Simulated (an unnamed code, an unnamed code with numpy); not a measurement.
# ScF3: band edges against volume, part 3 of 3

Wanted: the band edges of ScF3 over a range of volumes. The cell was relaxed beforehand at this level; its volume lies 2.9 % under that of the starting entry.

unnamed code; DFT LDA, scalar-relativistic, plane waves, PAW.

So far, gap on the ground-state mesh (eV): step 2 (tight relaxation) 6.36; step 5 (effective masses, V/V0 1.06) 6.07; step 8 (curvature at the band edges, V/V0 1.03) 6.21; step 11 (curvature at the band edges, V/V0 0.97) 6.52; step 14 (effective masses, V/V0 0.94) 6.67.

## 16. Bands over the whole zone, band mesh 12×12×12, V/V0 0.9

input.yaml reads:

```yaml
crystal:
  lattice:
    - [3.8357867138, 0.0, 0.0]
    - [0.0, 3.8357867138, 0.0]
    - [0.0, 0.0, 3.8357867138]
  atoms:
    - { symbol: Sc, position: [0.0, 0.0, 0.0] }
    - { symbol: F, position: [0.5, 0.0, 0.0] }
    - { symbol: F, position: [0.0, 0.5, 0.0] }
    - { symbol: F, position: [0.0, 0.0, 0.5] }
kpoints:
  mp_grid: { grid: [6, 6, 6] }
  band_path:
    path:
      - [[0.0, 0.0, 0.0], [0.0, 0.5, 0.0], [0.5, 0.5, 0.0], [0.0, 0.0, 0.0], [0.5, 0.5, 0.5], [0.0, 0.5, 0.0]]
      - [[0.5, 0.5, 0.5], [0.5, 0.5, 0.0]]
    npoints: 8
hamiltonian:
  xc: lda
scf:
  occupations: { method: gaussian, width: 0.01 }
  n_extra_bands: 10
output:
  eigenvalues: true
  boltztrap: { nscf_kmesh: [12, 12, 12] }
checkpoint:
  read: start.run
  write: ck
  compress: false
  write_wavefunctions: false
  write_every: 100000
```

Run with:

```
$ dft run input.yaml --threads 4 --pin off --max-ram 8192MiB --backend cpu --events-out ev --progress --plain --runs-dir out
```

Numbers of over 12 decimals in the logs are rounded to 6 here.

What it wrote:

```text
[...]
Crystal: 4 atoms, lattice volume = 56.437 Å³
Basis set: ecut = 420 eV, 1141 PW (Γ)
Bands: 26, of which v1, the nominal top of the filled ones, is band 16 counted from 1 (15 counted from 0)
Symmetry: 48 space group operations
[...]
k-points: 20 of 216
[...]
--- Band table (eV; the first three rows and the last of 20) ---
  k-point 0: bands = [... 12 lower, -0.2096, 0.0001, 0.0001, 0.0001, 7.3952, 7.3952, 7.3952, 8.4576, ... 6 higher]
  k-point 1: bands = [... 12 lower, -0.3298, -0.2520, -0.0349, -0.0349, 7.4099, 7.6957, 7.6957, 8.8616, ... 6 higher]
  k-point 2: bands = [... 12 lower, -0.6392, -0.3352, -0.0510, -0.0510, 7.4394, 8.2945, 8.2945, 9.8400, ... 6 higher]
  k-point 19: bands = [... 12 lower, -2.3032, 0.5175, 0.5175, 0.5175, 9.5442, 9.5442, 9.5442, 12.1820, ... 6 higher]
[key lines of the parts left out:]
SCF converged after 2 iterations
Free energy (F): -4477.551716 eV
Fermi energy:    3.956356 eV
```

The job ended after 1.4 s (4 threads of Arm Neoverse V2, shared host; peak memory 0.32 GiB).

The electronic bands at the labelled points (eV, zero at the Fermi level of the run; v1 is the highest filled band, c1 the lowest empty one):

```csv
point,v4,v3,v2,v1,c1,c2,c3,c4
Γ,-4.17,-3.96,-3.96,-3.96,3.44,3.44,3.44,4.50
halfway,-4.43,-4.25,-4.00,-4.00,3.47,4.04,4.04,5.36
X,-4.87,-4.33,-4.01,-4.01,3.50,4.64,4.64,5.89
halfway,-4.64,-4.44,-4.27,-3.75,4.09,4.67,5.06,6.46
M,-4.62,-4.62,-4.51,-3.44,4.69,4.69,5.51,6.71
halfway,-4.48,-4.44,-4.20,-3.88,4.05,4.08,4.53,6.04
Γ,-4.17,-3.96,-3.96,-3.96,3.44,3.44,3.44,4.50
halfway,-5.34,-3.96,-3.96,-3.81,4.51,4.58,4.58,6.81
R,-6.26,-3.44,-3.44,-3.44,5.59,5.59,5.59,8.23
halfway,-5.33,-3.91,-3.85,-3.70,4.58,5.06,5.11,7.54
X,-4.87,-4.33,-4.01,-4.01,3.50,4.64,4.64,5.89
jump to R,-6.26,-3.44,-3.44,-3.44,5.59,5.59,5.59,8.23
halfway,-5.70,-3.77,-3.77,-3.44,5.12,5.12,5.54,7.99
M,-4.62,-4.62,-4.51,-3.44,4.69,4.69,5.51,6.71
```

On this path the gap is indirect, 6.88 eV, with the valence top at R and the conduction bottom at Γ. The least direct gap is 7.39 eV.

## 17. Curvature at the band edges, V/V0 0.9

input.yaml, the sections that differ from step 16:

```yaml
kpoints:
  mp_grid: { grid: [6, 6, 6] }
output:
  eigenvalues: true
  eigenstates:
    kpoints:
      - [0.0, 0.0, 0.0]
      - [0.004883875, 0.0, 0.0]
      - [0.0, 0.004883875, 0.0]
      - [0.0, 0.0, 0.004883875]
      - [0.003453421, 0.003453421, 0.0]
      - [0.003453421, -0.003453421, 0.0]
      - [0.003453421, 0.0, 0.003453421]
      - [0.003453421, 0.0, -0.003453421]
      [... 151 more points cut here ...]
# crystal, hamiltonian, scf, checkpoint: as in step 16
```

What it wrote:

```text
[...]
Crystal: 4 atoms, lattice volume = 56.437 Å³
Basis set: ecut = 420 eV, 1141 PW (Γ)
Bands: 26, of which v1, the nominal top of the filled ones, is band 16 counted from 1 (15 counted from 0)
Symmetry: 48 space group operations
[...]
k-points: 20 of 216
[...]
--- Band table (eV; the first three rows and the last of 20) ---
  k-point 0: bands = [... 12 lower, -0.2096, 0.0001, 0.0001, 0.0001, 7.3952, 7.3952, 7.3952, 8.4576, ... 6 higher]
  k-point 1: bands = [... 12 lower, -0.3298, -0.2520, -0.0349, -0.0349, 7.4099, 7.6957, 7.6957, 8.8616, ... 6 higher]
  k-point 2: bands = [... 12 lower, -0.6392, -0.3352, -0.0510, -0.0510, 7.4394, 8.2945, 8.2945, 9.8400, ... 6 higher]
  k-point 19: bands = [... 12 lower, -2.3032, 0.5175, 0.5175, 0.5175, 9.5442, 9.5442, 9.5442, 12.1820, ... 6 higher]
[key lines of the parts left out:]
SCF converged after 2 iterations
Free energy (F): -4477.551716 eV
Fermi energy:    3.956356 eV
```

The job ended after 1.8 s (4 threads; peak memory 0.36 GiB).

At V/V0 = 0.9 the gap is 6.88 eV, from R to Γ, against 6.67 eV (R to Γ) at 0.94.

## 18. Another volume, V/V0 0.85

The next volume of the series.

The cell differs from the one that the last finished run ended in (a 3.836 → 3.763 Å, b 3.836 → 3.763 Å, c 3.836 → 3.763 Å).

input.yaml reads:

```yaml
crystal:
  lattice:
    - [3.7633960317, 0.0, 0.0]
    - [0.0, 3.7633960317, 0.0]
    - [0.0, 0.0, 3.7633960317]
  atoms:
    - { symbol: Sc, position: [0.0, 0.0, 0.0] }
    - { symbol: F, position: [0.5, 0.0, 0.0] }
    - { symbol: F, position: [0.0, 0.5, 0.0] }
    - { symbol: F, position: [0.0, 0.0, 0.5] }
kpoints:
  mp_grid: { grid: [6, 6, 6] }
hamiltonian:
  xc: lda
scf:
  occupations: { method: gaussian, width: 0.02 }
output:
  forces: true
  stress: true
  eigenvalues: true
```

What it wrote:

```text
[...]
Crystal: 4 atoms, lattice volume = 53.302 Å³
Basis set: ecut = 420 eV, 1021 PW (Γ)
Bands: 20, of which v1, the nominal top of the filled ones, is band 16 counted from 1 (15 counted from 0)
Symmetry: 48 space group operations
[...]
k-points: 20 of 216
[...]
P = ⅓ Tr σ = 24.7756 GPa (247.756 kbar)
--- Band table (eV; the first three rows and the last of 20) ---
  k-point 0: bands = [... 12 lower, 0.2583, 0.5835, 0.5835, 0.5835, 8.1955, 8.1955, 8.1955, 9.1028]
  k-point 1: bands = [... 12 lower, 0.1352, 0.2102, 0.5446, 0.5446, 8.2124, 8.5311, 8.5311, 9.5271]
  k-point 2: bands = [... 12 lower, -0.1573, 0.1149, 0.5178, 0.5178, 8.2465, 9.2003, 9.2003, 10.6015]
  k-point 19: bands = [... 12 lower, -2.0208, 1.0513, 1.0513, 1.0513, 10.5939, 10.5939, 10.5939, 12.7139]
[key lines of the parts left out:]
SCF converged after 6 iterations
Free energy (F): -4477.175465 eV
Fermi energy:    4.623406 eV
```

Wall time 0.41 s (4 threads); peak memory 0.31 GiB; 1.1 s of CPU time.

The run ends at a pressure of 24.78 GPa.

## 19. Bands over the whole zone, band mesh 12×12×12, V/V0 0.85

input.yaml, the sections that differ from step 18:

```yaml
kpoints:
  mp_grid: { grid: [6, 6, 6] }
  band_path:
    path:
      - [[0.0, 0.0, 0.0], [0.0, 0.5, 0.0], [0.5, 0.5, 0.0], [0.0, 0.0, 0.0], [0.5, 0.5, 0.5], [0.0, 0.5, 0.0]]
      - [[0.5, 0.5, 0.5], [0.5, 0.5, 0.0]]
    npoints: 8
scf:
  occupations: { method: gaussian, width: 0.01 }
  n_extra_bands: 10
output:
  eigenvalues: true
  boltztrap: { nscf_kmesh: [12, 12, 12] }
checkpoint:
  read: start.run
  write: ck
  compress: false
  write_wavefunctions: false
  write_every: 100000
# crystal, hamiltonian: as in step 18
```

What it wrote:

```text
[...]
Crystal: 4 atoms, lattice volume = 53.302 Å³
Basis set: ecut = 420 eV, 1021 PW (Γ)
Bands: 26, of which v1, the nominal top of the filled ones, is band 16 counted from 1 (15 counted from 0)
Symmetry: 48 space group operations
[...]
k-points: 20 of 216
[...]
--- Band table (eV; the first three rows and the last of 20) ---
  k-point 0: bands = [... 12 lower, 0.2582, 0.5834, 0.5834, 0.5834, 8.1956, 8.1956, 8.1956, 9.1026, ... 6 higher]
  k-point 1: bands = [... 12 lower, 0.1351, 0.2101, 0.5445, 0.5445, 8.2125, 8.5311, 8.5311, 9.5269, ... 6 higher]
  k-point 2: bands = [... 12 lower, -0.1575, 0.1148, 0.5177, 0.5177, 8.2465, 9.2004, 9.2004, 10.6013, ... 6 higher]
  k-point 19: bands = [... 12 lower, -2.0209, 1.0511, 1.0511, 1.0511, 10.5940, 10.5940, 10.5940, 12.7136, ... 6 higher]
[key lines of the parts left out:]
SCF converged after 2 iterations
Free energy (F): -4477.175465 eV
Fermi energy:    4.623357 eV
```

It took 1.4 s on 4 threads; peak memory 0.31 GiB.

The electronic bands at the labelled points (eV, zero at the Fermi level of the run; v1 is the highest filled band, c1 the lowest empty one):

```csv
point,v4,v3,v2,v1,c1,c2,c3,c4
Γ,-4.37,-4.04,-4.04,-4.04,3.57,3.57,3.57,4.48
halfway,-4.63,-4.46,-4.10,-4.10,3.61,4.24,4.24,5.38
X,-4.97,-4.55,-4.11,-4.11,3.64,4.92,4.92,6.35
halfway,-4.88,-4.66,-4.33,-3.92,4.30,4.95,5.38,6.97
M,-4.85,-4.85,-4.49,-3.58,4.98,4.98,5.87,7.25
halfway,-4.70,-4.66,-4.26,-4.06,4.25,4.29,4.79,6.15
Γ,-4.37,-4.04,-4.04,-4.04,3.57,3.57,3.57,4.48
halfway,-5.52,-4.14,-4.14,-3.98,4.76,4.85,4.85,6.85
R,-6.64,-3.57,-3.57,-3.57,5.97,5.97,5.97,8.09
halfway,-5.55,-4.09,-4.02,-3.85,4.85,5.38,5.44,8.00
X,-4.97,-4.55,-4.11,-4.11,3.64,4.92,4.92,6.35
jump to R,-6.64,-3.57,-3.57,-3.57,5.97,5.97,5.97,8.09
halfway,-5.80,-3.93,-3.93,-3.58,5.45,5.45,5.91,8.52
M,-4.85,-4.85,-4.49,-3.58,4.98,4.98,5.87,7.25
```

The path shows an indirect gap of 7.14 eV (valence top at R, conduction bottom at Γ). The least direct gap is 7.61 eV.

## 20. Effective masses, V/V0 0.85

input.yaml, the sections that differ from step 19:

```yaml
kpoints:
  mp_grid: { grid: [6, 6, 6] }
output:
  eigenvalues: true
  eigenstates:
    kpoints:
      - [0.0, 0.0, 0.0]
      - [0.004791705, 0.0, 0.0]
      - [0.0, 0.004791705, 0.0]
      - [0.0, 0.0, 0.004791705]
      - [0.003388247, 0.003388247, 0.0]
      - [0.003388247, -0.003388247, 0.0]
      - [0.003388247, 0.0, 0.003388247]
      - [0.003388247, 0.0, -0.003388247]
      [... 151 more points cut here ...]
# crystal, hamiltonian, scf, checkpoint: as in step 19
```

What it wrote:

```text
[...]
Crystal: 4 atoms, lattice volume = 53.302 Å³
Basis set: ecut = 420 eV, 1021 PW (Γ)
Bands: 26, of which v1, the nominal top of the filled ones, is band 16 counted from 1 (15 counted from 0)
Symmetry: 48 space group operations
[...]
k-points: 20 of 216
[...]
--- Band table (eV; the first three rows and the last of 20) ---
  k-point 0: bands = [... 12 lower, 0.2582, 0.5834, 0.5834, 0.5834, 8.1956, 8.1956, 8.1956, 9.1026, ... 6 higher]
  k-point 1: bands = [... 12 lower, 0.1351, 0.2101, 0.5445, 0.5445, 8.2125, 8.5311, 8.5311, 9.5269, ... 6 higher]
  k-point 2: bands = [... 12 lower, -0.1575, 0.1148, 0.5177, 0.5177, 8.2465, 9.2004, 9.2004, 10.6013, ... 6 higher]
  k-point 19: bands = [... 12 lower, -2.0209, 1.0511, 1.0511, 1.0511, 10.5940, 10.5940, 10.5940, 12.7136, ... 6 higher]
[key lines of the parts left out:]
SCF converged after 2 iterations
Free energy (F): -4477.175465 eV
Fermi energy:    4.623357 eV
```

The job ended after 1.7 s (4 threads; peak memory 0.35 GiB).

Principal masses from central differences at 0.008 and 0.03 1/Å; none where several bands meet, where no mass tensor could be fitted or where the gap at the point is too small for a parabola. Band extrema:

```csv
band,point,k1,k2,k3,valleys in the zone,degeneracy,E - E_VBM (eV),direct gap there (eV),m1 (m_e),m2 (m_e),m3 (m_e),DOS mass of one valley (m_e),conductivity mass (m_e),non-parabolicity (1/eV)
conduction,Γ,0,0,0,1,3,7.144,7.612,-,-,-,-,-,-
valence,R,-0.5,-0.5,-0.5,1,3,0,9.543,-,-,-,-,-,-
valence,Γ,0,0,0,1,3,-0.4677,7.612,-,-,-,-,-,-
```

At V/V0 = 0.85 the gap is 7.14 eV, from R to Γ, against 6.88 eV (R to Γ) at 0.9.

## 21. The series

This step: DFT LDA, scalar-relativistic, plane waves, PAW (unnamed code with numpy post-processing).

Series, by row:

```csv
V/V0,pressure (GPa),gap (eV),VBM,CBM,electron conductivity mass (m_e),hole conductivity mass (m_e)
1.06,-5.47,6.068,R,Γ,1.66,4.1
1.03,-2.96,6.215,general,Γ,1.6,3.58
0.97,3.47,6.515,general,Γ,1.47,3.74
0.94,7.56,6.668,R,Γ,1.41,3.61
0.9,14.16,6.878,R,Γ,1.33,3.47
0.85,24.78,7.144,R,Γ,1.23,3.28
```

The gap by pressure:

```csv
pressure (GPa),gap (eV)
-5.5,6.07
-3.0,6.21
3.5,6.52
7.6,6.67
14.2,6.88
24.8,7.14
```

## 22. Results

```yaml
v_v0_first_and_last: 1.06 and 0.85
pressure_gpa_first_and_last: -5.47 and 24.78
gap_ev_first_and_last: 6.068 and 7.144
electron_conductivity_mass_m_e_first_and_last: 1.66 and 1.23
hole_conductivity_mass_m_e_first_and_last: 4.1 and 3.28
```

The gap opens with pressure over the whole range. A real crystal may change phase within this range. Semilocal functionals usually give gaps that are too small, and light masses that are too light along with them. Without spin–orbit coupling the valence top is threefold; the coupling would split off one band and change the heavy-hole masses. Heavy hole masses rest on level differences of a few meV, which the changing plane-wave count disturbs at this cutoff; they can be off by a quarter.

Computed beside measured:

| quantity | measured | LDA |
| --- | --- | --- |
| lattice constant a (Å) | 4.0115 | 3.973 (-1.0 %) |

Measured values from arxiv:1612.02755 (2016).

Verdict: The lattice constant a is off by -1.0 %: fair agreement. The grades are ours: good and fair within 0.7 and 1.5 % for the lattice constant a. For lattice constants the calculation has a static lattice, without zero-point motion or thermal expansion.

[Launcher and loader lines and one remark on files are left out of these logs.]

[Logs are printed without paths, hosts, clocks, repeated set-up lines and the standing remarks that a program may print on its own settings, such as how far it seeks lower states.]

[Hosts, paths, dates, database ids (printed as entryN), source tags and the programs' standing remarks are cut or masked in the printed files.]
